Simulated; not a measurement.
# Monolayer T-CdI2: surface electronic structure, part 2 of 4

Aim: the bands that angle-resolved photoemission would see on monolayer T-CdI2, and the vacuum level.

DFT, PBEsol, plane-wave PAW, default files, scalar-relativistic (the session's first sound run).

So far, gap on the k-mesh (eV): step 2 (relaxing the atoms) 2.58.

**3. Bands by layer**

The main run: bands along the zone's path, the projected DOS and the planar potential.

input.yaml

```yaml
crystal:
  lattice:
    - [4.332251713, 3.0e-10, 0.0]
    - [-2.1661258567, 3.7518400389, 0.0]
    - [0.0, 0.0, 18.4559570948]
  atoms:
    - { symbol: I, position: [0.0, 0.0, 0.5887722699] }
    - { symbol: Cd, position: [0.3333333333, 0.6666666667, 0.5] }
    - { symbol: I, position: [0.6666666667, 0.3333333333, 0.4112277301] }
kpoints:
  mp_grid: { grid: [6, 6, 1] }
scf:
  occupations: { method: fermi_dirac, width: 0.02 }
  n_extra_bands: 8
hamiltonian:
  xc: pbesol
  pseudopotentials: { kind: paw }
output:
  forces: true
  write_potential: true
  volumetric_format: []
  efg: { contact_densities: true }
  dos:
    projected: true
    de: 0.05
    e_range: [-30, 12]
    method: { smearing: { sigma: 0.12, scheme: gaussian } }
  eigenstates:
    kpoints:
      - [0.33333333, 0.33333333, 0.0]
      - [0.31666667, 0.31666667, 0.0]
      - [0.3, 0.3, 0.0]
      - [0.28333333, 0.28333333, 0.0]
      - [0.26666667, 0.26666667, 0.0]
      - [0.25, 0.25, 0.0]
      # [... 40 more points ...]
      - [0.36666667, 0.26666667, 0.0]
      - [0.35, 0.3, 0.0]
    e_range: [-8.0, 6.0]
    unfold:
      supercell_matrix: [[1, 0, 0], [0, 1, 0], [0, 0, 1]]
      layers:
        axis: 3
        edges: [0.189641, 0.429778, 0.453183, 0.546817, 0.570222, 0.810359]
```

On the command line:

```console
$ dft run input.yaml --threads 2 --pin off --max-ram 4096MiB --backend cpu --events-out ev --progress --plain --runs-dir out
```

Numbers of over 12 decimals in the logs are rounded to 6 here.

What it wrote:

```text
[...]
Cd, I: output.efg is read without spin–orbit coupling, which moves field gradients at and beside such atoms by some per cent and up to a factor of two; PAW files take it under magnetization.noncollinear and magnetization.spin_orbit
[...]
Crystal: 3 atoms, lattice volume = 299.982 Å³
Basis set: ecut = 420 eV, 5899 PW (Γ), exchange–correlation on 60×60×250 points (8 copies of the dense FFT grid, shifted against one another)
Bands: 35, of which v1, the nominal top of the filled ones, is band 27 counted from 1 (26 counted from 0)
Symmetry: 12 space group operations
[...]
k-points: 7 of 36
[...]
SCF iter   1: F=—  HF=-23050.273445 eV  |F-HF|=—  |Δ(HF+E_count)|=         —  Δρ=1.92e-3  dr2=1.12e-2  ethr=1.77e-3  ⟨swp⟩=11.7  Hψ=1367  notcnv=0
[...]
SCF iter   7: F=-23050.270772 eV  HF=-23050.270772 eV  |F-HF|=1.94e-9  |Δ(HF+E_count)|=   3.63e-7  Δρ=6.82e-7  dr2=1.92e-9  ethr=1.85e-10  ⟨swp⟩=18.0  Hψ=1849  notcnv=0
SCF 1 converged in 7 iterations: F = -23050.270772 eV  dr2 = 1.92e-9
[...]
NSCF: frozen V_eff on 48 k-points
SCF converged after 7 iterations
Free energy (F): -23050.270772 eV
[...]
Internal energy: -23050.270772 eV  (E = F + TS)
E sigma→0 (E₀):  -23050.270772 eV
Fermi energy:    -0.740486 eV
[...]
--- Forces (eV/Å), atoms counted from 1 ---
  atom   1  I     -0.00000000    -0.00000000     0.06803587
  atom   2  Cd     0.00000000     0.00000000     0.00000000
  atom   3  I      0.00000000     0.00000000    -0.06803587
  max |Σ_I F_I| component: 1.39e-17 eV/Å
--- PAW observables at the nuclei: V_zz in 10²¹ V/m², potentials from the cell's mean, atoms counted from 1 ---
  atom   1  I  V_zz =   -12.797410   η = 0.0000   by run symmetry: allowed
            electrostatic potential = -8879.011408 V   contact ρ = 1601686.754774 e/Å³
  atom   2  Cd V_zz =    +1.029491   η = 0.0000   by run symmetry: allowed
            electrostatic potential = -7694.706493 V   contact ρ = 1034361.946233 e/Å³
  atom   3  I  V_zz =   -12.797410   η = 0.0000   by run symmetry: allowed
            electrostatic potential = -8879.011408 V   contact ρ = 1601686.754774 e/Å³
--- Band table (eV; the first three rows and the last of 7) ---
  k-point 0: bands = [... 23 lower, -2.3621, -2.3621, -2.0761, -2.0761, 0.7958, 2.3189, 4.0767, 4.0836, ... 4 higher]
  k-point 1: bands = [... 23 lower, -2.7230, -2.6602, -2.5030, -2.0392, 1.2964, 2.9844, 3.7451, 4.2936, ... 4 higher]
  k-point 2: bands = [... 23 lower, -3.2990, -3.2284, -2.3560, -2.1125, 0.9009, 3.1942, 4.3406, 4.9969, ... 4 higher]
  k-point 6: bands = [... 23 lower, -4.2999, -3.8867, -2.4374, -2.4374, 1.2937, 4.4200, 4.4200, 5.6455, ... 4 higher]
```

Wall time 14 s (2 threads of Arm Neoverse V2, shared host); peak memory 0.62 GiB; 27 s of CPU time.

Reading the cycles: dr2 is the Hartree energy of the density residual (eV), the measure of convergence; HF is the Harris–Foulkes estimate of the energy, which meets the free energy F at convergence.

This step gave:

```yaml
free_energy: -23050.2708 eV
zero_of_energy: valence-band maximum
share_of_occupied_states_in_no_projected_shell: 0.0094 of the occupied states in the window
```

A(k,E), total over k along the path and E. Zero: valence-band maximum.

Values in eV⁻¹, 12 rows by 16 columns, each cell a mean:
```
0.84 0.96 1.38 1.99 2.01 2.48 2.99 2.82 2.02 1.28 0.90 0.81 0.71 0.94 1.17 0.86
0.07 0.09 0.12 0.20 0.64 0.96 0.75 0.87 0.93 0.80 0.71 0.73 0.74 0.36 0.10 0.07
0.62 0.60 0.65 0.73 0.74 0.44 0.41 0.36 0.62 0.57 0.21 0.11 0.10 0.12 0.35 0.61
0.27 0.30 0.27 0.21 0.22 0.59 0.81 0.74 0.37 0.38 0.73 0.80 0.80 0.79 0.56 0.29
0.06 0.06 0.07 0.07 0.08 0.11 0.13 0.12 0.09 0.09 0.09 0.11 0.12 0.10 0.07 0.06
0.20 0.24 0.29 0.30 0.40 0.68 0.98 0.84 0.64 0.56 0.49 0.44 0.41 0.31 0.23 0.20
1.59 1.60 1.91 2.30 2.70 3.42 3.25 3.36 3.06 2.47 1.81 1.61 1.60 1.63 1.61 1.59
1.34 1.54 1.58 1.68 1.31 0.33 0.20 0.24 0.72 1.31 1.54 1.55 1.56 1.61 1.58 1.35
1.38 1.14 0.82 0.56 0.68 0.71 0.71 0.71 0.70 0.63 0.81 0.92 0.91 0.93 1.07 1.36
0.83 0.82 0.76 0.53 0.29 0.22 0.21 0.21 0.24 0.41 0.71 0.83 0.85 0.85 0.84 0.84
0.07 0.06 0.05 0.04 0.04 0.03 0.03 0.03 0.03 0.04 0.05 0.07 0.08 0.08 0.07 0.07
0.02 0.02 0.02 0.02 0.02 0.02 0.02 0.02 0.02 0.02 0.02 0.02 0.03 0.03 0.02 0.02
```
Columns: k along the path (Å⁻¹) from 0 to 2.29; rows upwards: E (eV) from -6.40 to 6.38.

A(k,E), top over k along the path and E. Zero: valence-band maximum.

Values in eV⁻¹, 12 rows by 16 columns, each cell a mean:
```
0.21 0.25 0.38 0.56 0.56 0.60 0.69 0.66 0.54 0.37 0.27 0.24 0.21 0.26 0.30 0.21
0.02 0.02 0.03 0.05 0.17 0.25 0.19 0.22 0.24 0.22 0.19 0.20 0.20 0.10 0.03 0.02
0.16 0.15 0.15 0.16 0.16 0.10 0.10 0.09 0.14 0.13 0.05 0.03 0.03 0.03 0.09 0.16
0.07 0.08 0.06 0.05 0.05 0.13 0.18 0.16 0.08 0.08 0.16 0.19 0.19 0.19 0.14 0.08
0.02 0.02 0.02 0.02 0.02 0.03 0.04 0.03 0.03 0.02 0.03 0.03 0.03 0.03 0.02 0.02
0.06 0.07 0.09 0.09 0.13 0.23 0.32 0.28 0.22 0.19 0.16 0.14 0.14 0.10 0.07 0.06
0.50 0.51 0.62 0.74 0.87 1.09 1.05 1.07 0.97 0.77 0.56 0.50 0.50 0.52 0.51 0.50
0.42 0.46 0.45 0.48 0.39 0.10 0.06 0.07 0.21 0.39 0.47 0.46 0.46 0.47 0.47 0.42
0.38 0.32 0.23 0.14 0.16 0.17 0.17 0.17 0.17 0.15 0.22 0.26 0.26 0.27 0.30 0.37
0.18 0.18 0.17 0.12 0.07 0.05 0.05 0.05 0.06 0.09 0.16 0.19 0.19 0.19 0.18 0.18
0.02 0.02 0.01 0.01 0.01 0.01 0.01 0.01 0.01 0.01 0.01 0.02 0.02 0.02 0.02 0.02
0.01 0.01 0.01 0.01 0.00 0.00 0.00 0.00 0.00 0.01 0.01 0.01 0.01 0.01 0.01 0.01
```
Columns: k along the path (Å⁻¹) from 0 to 2.29; rows upwards: E (eV) from -6.40 to 6.38.

A(k,E), middle over k along the path and E. Zero: valence-band maximum.

Ten even steps from '0' (0.00 eV⁻¹) to '9' (1.28 eV⁻¹), each cell a mean:
```
444445432369997433222221113544
000012354332123321111111121000
000000001210001222211111100000
000000000012221000000000000000
000001111000000000000000000000
333333323332113333321000012333
000000000002221000012333321000
000000000000000000000000000000
000000000000000000000000000000
000000000000000000000000000000
000000000011111110000000000000
433333344456665533333333333344
111122223432123333322111111111
111222342000000022123444443211
544443200000000001221000012345
222110001111111110012222222222
111123333333333333332111111111
333211000000000000012333333333
000000000000000000000000000000
000000000000000000000000000000
000000000000000000000000000000
000000000000000000000000000000
```
Columns: k along the path (Å⁻¹) from 0 to 2.29; rows upwards: E (eV) from -6.40 to 6.38.

Peaks of A(k,E) at the labelled points: for each region the eleven nearest the zero at most, each over 6 % of that point's highest, and the highest may be left out; weight and spread sum the levels within three half widths or 0.3 eV, so near peaks share levels. Peaks of the spectral function, the first 40 of 51 rows:

| point | weight on | E (eV) | A (1/eV) | weight near the peak | rms spread of levels (eV) |
| --- | --- | --- | --- | --- | --- |
| K | total | -3.68 | 2.194 | 1 | 0 |
| K | total | -2.26 | 4.544 | 3 | 0.195 |
| K | total | -1.86 | 2.691 | 3 | 0.195 |
| K | total | -0.4 | 4.302 | 2 | 0 |
| K | total | 3.34 | 2.141 | 1 | 0 |
| K | top | -3.68 | 0.451 | 0.203 | 0 |
| K | top | -2.26 | 1.24 | 0.883 | 0.202 |
| K | top | -1.86 | 0.885 | 0.883 | 0.202 |
| K | top | -0.4 | 1.345 | 0.626 | 0 |
| K | top | 3.34 | 0.56 | 0.261 | 0 |
| K | middle | -3.68 | 0.819 | 0.378 | 0 |
| K | middle | -2.26 | 1.318 | 0.703 | 0.145 |
| K | middle | -0.4 | 0.989 | 0.459 | 0 |
| K | middle | 3.34 | 0.792 | 0.37 | 0 |
| Γ | total | -3.06 | 2.158 | 1 | 0 |
| Γ | total | -0.32 | 5.763 | 5 | 0.201 |
| Γ | total | -0.06 | 5.376 | 4 | 0.143 |
| Γ | total | 2.84 | 2.188 | 1 | 0 |
| Γ | total | 4.36 | 2.22 | 1 | 0 |
| Γ | total | 6.14 | 8.208 | 4 | 0.032 |
| Γ | top | -3.06 | 0.515 | 0.237 | 0 |
| Γ | top | -0.32 | 1.899 | 1.626 | 0.197 |
| Γ | top | -0.06 | 1.783 | 1.335 | 0.143 |
| Γ | top | 2.84 | 0.462 | 0.209 | 0 |
| Γ | top | 4.36 | 0.576 | 0.261 | 0 |
| Γ | top | 6.14 | 1.871 | 0.927 | 0.036 |
| Γ | middle | -3.06 | 0.904 | 0.423 | 0 |
| Γ | middle | -0.54 | 0.771 | 0.521 | 0.122 |
| Γ | middle | -0.32 | 0.854 | 0.829 | 0.219 |
| Γ | middle | -0.06 | 0.825 | 0.57 | 0.143 |
| Γ | middle | 2.84 | 0.79 | 0.366 | 0 |
| Γ | middle | 4.36 | 0.534 | 0.239 | 0 |
| Γ | middle | 6.12 | 2.289 | 1.086 | 0.015 |
| M | total | -3.76 | 2.192 | 1 | 0 |
| M | total | -2.74 | 2.231 | 1 | 0 |
| M | total | -1.36 | 3.963 | 2 | 0.048 |
| M | total | -0.2 | 3.405 | 2 | 0.08 |
| M | total | 2.58 | 2.158 | 1 | 0 |
| M | total | 5.16 | 2.191 | 1 | 0 |
| M | top | -3.76 | 0.479 | 0.216 | 0 |

The DOS has structure finer than the step of the table below, so its rows give means over 1 eV, whole bins alone (the curve runs from -13.7 to 7.42 eV). Peaks (eV: height): total -11.3: 12.4, -7.2: 30.7, 6.4: 8.41, 7.1: 9.18; I 5p -2.5: 3.08, -1.9: 4.48, -1.3: 6.74, -0.5: 7.51; Cd 4d -7.2: 30.1; I 5s -11.3: 11.9; Cd 5s -11.8: 0.222, -3.7: 1.47, 3.1: 1.69, 3.3: 1.62.

* holds the states left over by the projection beside any projected weight of its own. The DOS by E, zero at the valence-band maximum; means over each step; values in states/eV/cell:

| E (eV) | total | I 5p | Cd 4d | I 5s | Cd 5s | Cd 5p* |
| --- | --- | --- | --- | --- | --- | --- |
| -13 | 0 | 0 | 0 | 0 | 0 | 0 |
| -12 | 0.821 | 0.00794 | 0.00374 | 0.725 | 0.0835 | 8.5e-4 |
| -11 | 3.18 | 0.0127 | 0.0913 | 3.03 | 0.0381 | 0.00554 |
| -10 | 0 | 0 | 0 | 0 | 0 | 0 |
| -9 | 0 | 0 | 0 | 0 | 0 | 0 |
| -8 | 0.213 | 0.00640 | 0.206 | 5.6e-4 | 4.9e-5 | 2.2e-4 |
| -7 | 9.79 | 0.159 | 9.53 | 0.0892 | 0.00454 | 0.00660 |
| -6 | 0 | 0 | 0 | 0 | 0 | 0 |
| -5 | 0 | 0 | 0 | 0 | 0 | 0 |
| -4 | 0.992 | 0.580 | 0.0114 | 0.0204 | 0.375 | 0.00618 |
| -3 | 1.53 | 1.11 | 0.0125 | 0.0689 | 0.315 | 0.0259 |
| -2 | 2.36 | 2.23 | 0.0221 | 0.00615 | 0.00784 | 0.0882 |
| -1 | 3.55 | 3.40 | 0.0367 | 0.00569 | 0.00846 | 0.0979 |
| 0 | 3.56 | 3.46 | 0.0809 | 9.3e-4 | 0.00183 | 0.0194 |
| 1 | 0 | 0 | 0 | 0 | 0 | 0 |
| 2 | 0.0378 | 0.0135 | 7.1e-5 | 3.2e-4 | 0.0205 | 0.00349 |
| 3 | 1.87 | 0.706 | 0.00174 | 0.0374 | 0.955 | 0.169 |
| 4 | 0.143 | 0.0358 | 6.3e-5 | 0.00268 | 0.0461 | 0.0580 |
| 5 | 0.837 | 0.0202 | 5.7e-5 | 0.00270 | 0.0221 | 0.792 |
| 6 | 3.54 | 0.0828 | 4.6e-4 | 0.00295 | 0.0284 | 3.42 |

This run's widths, added to any smearing of the DOS itself: Gaussian 0.6 eV, Lorentzian 0.05 eV plus 0.03 an eV of depth. The intensity by binding energy, zero at the valence-band maximum; values in % of the maximum within 13 eV:

| binding energy (eV) | 21.2 eV | 60 eV | 100 eV | 1486.7 eV | 5414.7 eV |
| --- | --- | --- | --- | --- | --- |
| -1.0 | 0.864 | 0.0961 | 0.166 | 0.252 | 0.774 |
| -0.5 | 6.88 | 0.342 | 0.790 | 1.52 | 5.35 |
| 0.0 | 63.2 | 2.52 | 6.49 | 13.3 | 48.0 |
| 0.5 | 93.9 | 3.52 | 9.45 | 19.6 | 71.2 |
| 1.0 | 53.5 | 1.79 | 5.22 | 11.0 | 40.6 |
| 1.5 | 57.2 | 1.83 | 5.52 | 11.7 | 43.5 |
| 2.0 | 41.3 | 1.45 | 4.16 | 8.61 | 31.7 |
| 2.5 | 32.3 | 1.21 | 3.49 | 6.89 | 25.5 |
| 3.0 | 19.5 | 1.00 | 3.43 | 5.12 | 20.1 |
| 3.5 | 21.6 | 1.28 | 4.63 | 6.36 | 25.7 |
| 4.0 | 8.98 | 0.825 | 2.17 | 2.93 | 10.9 |
| 4.5 | 1.27 | 0.650 | 0.859 | 0.950 | 2.10 |
| 5.0 | 0.483 | 0.927 | 1.03 | 1.05 | 1.56 |
| 5.5 | 0.296 | 1.58 | 1.67 | 1.67 | 2.04 |
| 6.0 | 0.207 | 3.48 | 3.58 | 3.56 | 3.90 |
| 6.5 | - | 16.0 | 16.1 | 16.1 | 16.5 |
| 7.0 | - | 81.3 | 81.4 | 81.3 | 81.6 |
| 7.5 | - | 71.3 | 71.2 | 71.3 | 71.3 |
| 8.0 | - | 12.6 | 12.8 | 12.7 | 13.2 |
| 8.5 | - | 3.12 | 3.37 | 3.26 | 4.00 |
| 9.0 | - | 1.51 | 1.89 | 1.70 | 2.80 |
| 9.5 | - | 0.948 | 1.58 | 1.26 | 3.07 |
| 10.0 | - | 0.758 | 2.03 | 1.39 | 5.01 |
| 10.5 | - | 1.04 | 5.24 | 3.10 | 15.0 |
| 11.0 | - | 3.13 | 21.7 | 12.2 | 64.5 |
| 11.5 | - | 3.80 | 28.1 | 15.7 | 84.5 |
| 12.0 | - | 1.35 | 9.78 | 5.52 | 29.5 |
| 12.5 | - | 0.448 | 2.56 | 1.49 | 7.49 |
| 13.0 | - | 0.249 | 1.09 | 0.668 | 3.07 |
| 13.5 | - | 0.176 | 0.645 | 0.410 | 1.75 |

Maxima picked by a test of local sharpness, so broad peaks and shoulders can be missing; peaks within 0.45 eV of a curve's cut are left out. Valence peaks, by row:

| photon energy (eV) | binding energy (eV) | height (% of the maximum within 13 eV) | main shell | its share (%) |
| --- | --- | --- | --- | --- |
| 21.2 | 3.451 | 21.83 | I 5p | 99.57 |
| 21.2 | 1.351 | 59.58 | I 5p | 99.66 |
| 21.2 | 0.3512 | 100 | I 5p | 99.65 |
| 60 | 11.3 | 4.258 | I 5s | 73.07 |
| 60 | 7.201 | 100 | Cd 4d | 99.82 |
| 100 | 11.35 | 31 | I 5s | 95.8 |
| 100 | 7.201 | 100 | Cd 4d | 98.73 |
| 100 | 3.451 | 4.669 | I 5p | 41.11 |
| 100 | 1.351 | 5.727 | I 5p | 91.53 |
| 100 | 0.3512 | 10.11 | I 5p | 86.97 |
| 1487 | 11.35 | 17.35 | I 5s | 92.44 |
| 1487 | 7.201 | 100 | Cd 4d | 98.84 |
| 1487 | 3.451 | 6.409 | I 5p | 66.71 |
| 1487 | 1.351 | 12.16 | I 5p | 95.97 |
| 1487 | 0.3512 | 20.9 | I 5p | 93.71 |
| 5415 | 11.35 | 93.04 | I 5s | 97.66 |
| 5415 | 7.201 | 100 | Cd 4d | 94.6 |
| 5415 | 3.451 | 25.98 | I 5p | 62.41 |
| 5415 | 1.351 | 45.25 | I 5p | 97.85 |
| 5415 | 0.3512 | 75.83 | I 5p | 98 |

From the valence-band maximum. The planar mean, electrostatic potential by z:

| z (Å) | planar mean, electrostatic potential (eV) |
| --- | --- |
| 0 | 6.48 |
| 1 | 6.48 |
| 2 | 6.48 |
| 3 | 6.48 |
| 4 | 6.48 |
| 5 | 6.45 |
| 6 | 6.02 |
| 7 | 0.811 |
| 8 | -0.750 |
| 9 | -1.87 |
| 10 | -1.27 |
| 11 | 0.448 |
| 12 | 4.69 |
| 13 | 6.39 |
| 14 | 6.47 |
| 15 | 6.48 |
| 16 | 6.48 |
| 17 | 6.48 |
| 18 | 6.48 |

Window up to 7.4 eV. Shell moments, by row:

| element | shell | occupied states an atom | centre of occupied part (eV) | rms width of occupied part (eV) | centre up to the window's top (eV) | rms width up to the window's top (eV) |
| --- | --- | --- | --- | --- | --- | --- |
| I | 5s | 1.974 | -11.05 | 1.457 | -10.87 | 2.148 |
| I | 5p | 5.487 | -1.414 | 1.358 | -1.007 | 1.944 |
| Cd | 5s | 0.8338 | -4.642 | 2.916 | -0.1461 | 4.415 |
| Cd | 5p* | 0.2508 | -2.014 | 1.928 | 6.147 | 1.613 |
| Cd | 4d | 9.992 | -7.157 | 0.9002 | -7.153 | 0.9221 |

Broadened DOS, unweighted empty DOS against E, zero at the valence-band maximum; read off at these points:

E (eV), broadened DOS, unweighted empty DOS (states/eV/cell) and a bar:
```
    -0.93       0.00 
    -0.73       0.00 
    -0.53       0.00 
    -0.33       0.00 
    -0.13       0.00 
    -0.03       0.00 
     0.07       0.00 
     0.27       0.00 
     0.57       0.00 
     0.77       0.00 
     0.97       0.00 
     1.17       0.00 
     1.37       0.00 
     1.57       0.00 
     1.77       0.00 
     1.97       0.02 
     2.17       0.09 #
     2.37       0.28 ##
     2.57       0.64 ####
     2.77       1.22 #######
     3.07       2.15 #############
     3.17       2.25 ##############
     3.27       2.17 #############
     3.47       1.54 #########
     3.67       0.73 ####
     3.87       0.24 #
     4.07       0.09 #
     4.27       0.09 #
     4.47       0.16 #
     4.67       0.36 ##
     4.87       0.78 #####
     5.07       1.17 #######
     5.27       1.25 ########
     5.57       1.66 ##########
     5.77       2.59 ################
     5.97       3.43 #####################
     6.17       4.10 #########################
     6.37       4.75 #############################
     6.57       4.96 ##############################
     6.77       4.94 ##############################
```

The spectra weight each projected shell by its atomic cross section (Dirac–Hartree–Slater) and angular factor, for linear light with the analyser at 10° from the polarisation. Broadening, on top of any smearing of the DOS itself: a Gaussian of 0.6 eV and a Lorentzian of 0.05 eV plus 0.03 times the binding energy (full widths), Fermi edge at 77 K. Each atom is damped by exp[−depth/(λ cos θ)], θ = 75° from the normal, λ from the universal curve. Curves are cut 10 eV under the photon energy, above any shell that the free atom's threshold puts out of reach, or at the lower edge of the window: 6.1 eV at 21.2 eV, 13.7 eV at 60 eV, 13.7 eV at 100 eV, 13.7 eV at 1486.7 eV and 13.7 eV at 5414.7 eV. A star in tables and legends marks shells that hold the states left over by the projection (0.9 % of the filled ones), a stand-in for orbitals that the files don't project on. Dipole terms alone, which is rough above 3 keV; no background, satellites or final-state effects.

How the area divides among the shells (%):

| shell | 21.2 eV | 60 eV | 100 eV | 1486.7 eV | 5414.7 eV |
| --- | --- | --- | --- | --- | --- |
| I 5s | 0.0 | 3.5 | 23.6 | 12.4 | 30.6 |
| I 5p | 99.6 | 4.7 | 11.5 | 24.7 | 41.0 |
| Cd 5s | 0.0 | 0.2 | 1.2 | 1.0 | 2.4 |
| Cd 4d | 0.2 | 91.6 | 63.7 | 61.9 | 25.9 |

Cross sections used, in Mb an electron:

| shell | 21.2 eV | 60 eV | 100 eV | 1486.7 eV | 5414.7 eV |
| --- | --- | --- | --- | --- | --- |
| I 5s | - | 0.063 | 0.046 | 9.6e-4 | 8.5e-5 |
| I 5p | 1.9 | 0.062 | 0.024 | 7.5e-4 | 4.8e-5 |
| Cd 5s | 0.0084 | 0.029 | 0.020 | 3.6e-4 | 3.2e-5 |
| Cd 4d | 0.96 | 2.1 | 0.086 | 0.0026 | 4.5e-5 |

Regions along c: top from 10.5 to 15.0 Å, middle from 8.4 to 10.1 Å.

States with weight above 0.08 nearest the zero at K of the zone, within the window kept, -3.8 to 6.4 eV (levels that the program groups as degenerate share a row):

| E (eV) | weight, total | weight, top | weight, middle |
| --- | --- | --- | --- |
| -3.68 | 1.00 | 0.20 | 0.38 |
| -2.26 | 2.00 | 0.54 | 0.60 |
| -1.85 | 1.00 | 0.34 | 0.10 |
| -0.40 | 2.00 | 0.63 | 0.46 |
| 3.33 | 1.00 | 0.26 | 0.37 |

States with weight above 0.08 nearest the zero at Γ of the zone, within the window kept, -3.8 to 6.4 eV (levels that the program groups as degenerate share a row):

| E (eV) | weight, total | weight, top | weight, middle |
| --- | --- | --- | --- |
| -3.06 | 1.00 | 0.24 | 0.42 |
| -0.57 | 1.00 | 0.29 | 0.26 |
| -0.32 | 2.00 | 0.67 | 0.26 |
| -0.04 | 2.00 | 0.67 | 0.31 |
| 2.83 | 1.00 | 0.21 | 0.37 |
| 4.36 | 1.00 | 0.26 | 0.24 |
| 6.12 | 1.00 | 0.25 | 0.05 |
| 6.12 | 2.00 | 0.32 | 0.99 |
| 6.19 | 1.00 | 0.35 | 0.05 |

States with weight above 0.08 nearest the zero at M of the zone, within the window kept, -3.8 to 6.4 eV (levels that the program groups as degenerate share a row):

| E (eV) | weight, total | weight, top | weight, middle |
| --- | --- | --- | --- |
| -3.76 | 1.00 | 0.22 | 0.37 |
| -2.75 | 1.00 | 0.29 | 0.24 |
| -1.40 | 1.00 | 0.29 | 0.22 |
| -1.31 | 1.00 | 0.30 | 0.27 |
| -0.28 | 1.00 | 0.28 | 0.29 |
| -0.12 | 1.00 | 0.36 | 0.11 |
| 2.58 | 1.00 | 0.23 | 0.39 |
| 5.17 | 1.00 | 0.28 | 0.24 |

The largest force component on a free atom is 0.068 eV/Å. The relaxation held a dispersion term that this run leaves out, so the two needn't agree; the term doesn't enter the levels.

(Part 2 of 4 ends here.)

[Logs are printed without paths, hosts, clocks, repeated set-up lines and the standing remarks that a program may print on its own settings, such as how far it seeks lower states.]

[Hosts, paths, dates, database ids (printed as entryN), source tags and the programs' standing remarks are cut or masked in the printed files.]

[Maps of the electrostatic potential energy from the program leave out the sawtooth potential of an applied field or a dipole correction, so their vacuum need not be flat; work functions include it.]
